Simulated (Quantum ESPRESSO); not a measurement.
# CaF2 (Fluorite): pressure against volume, fitted and tested on a withheld row

System: CaF2 (Fluorite), 1 Ca and 2 F in the cell, space group Fm-3m. From the study “CaF2 (Fluorite): a worked LO-TO splitting”.

Method: DFT PBE, scalar-relativistic, plane waves, PseudoDojo norm-conserving pseudopotentials (Quantum ESPRESSO 7.5). Settings shared by all rows: cutoff 92 Ry, 8×8×8 k-mesh, fixed occupations, SCF threshold 1.00e-12 Ry.

Each row is one run; the cell is scaled evenly and the fractional positions agree within 0.0002.

The table, with one value held back (times on 4 MPI ranks of Intel Xeon 6975P-C (Granite Rapids), shared host):

| volume (Å³/atom) | pressure (GPa) | time |
| --- | --- | --- |
| 13.061 | 5.531 | 8.2 s |
| 13.477 | 2.535 | 8.4 s |
| 13.894 | ? | 8.5 s |
| 14.311 | -2.160 | 9.3 s |
| 14.728 | -3.989 | 10 s |

Fit the rows given and predict the pressure at volume = 13.894 Å³/atom.

**Law.** The bulk modulus is B = −dP/d ln V, and it changes with volume, so the pressure is fitted as a parabola in u = ln(V/13.894). In symbols, P = c0 + c1 u + c2 u², with pressure in GPa.

**Fit.** Least squares on 4 rows gives c0 = -0.0083829, c1 = -78.5079 and c2 = 177.579.

| volume (Å³/atom) | u | computed | fit | computed − fit |
| --- | --- | --- | --- | --- |
| 13.061 | -0.061826 | 5.531 | 5.5243 | 0.0067 |
| 13.477 | -0.030473 | 2.535 | 2.5488 | -0.0138 |
| 14.311 | 0.029571 | -2.160 | -2.1747 | 0.0147 |
| 14.728 | 0.058293 | -3.989 | -3.9814 | -0.0076 |

At V = 13.894, where u = 0, the slope gives B = −dP/d ln V = 78.5 GPa. The fit crosses zero pressure at u = -1.1e-4, V = 13.89 Å³/atom.

**Prediction.** At volume = 13.894 Å³/atom, u = 0, so the law predicts -0.0084 GPa. The computed value is -0.005 GPa, 0.0034 above the prediction. The row lies between fitted rows, so this is an interpolation.

[Hosts, paths, dates, database ids (printed as entryN), source tags and the programs' standing remarks are cut or masked in the printed files.]
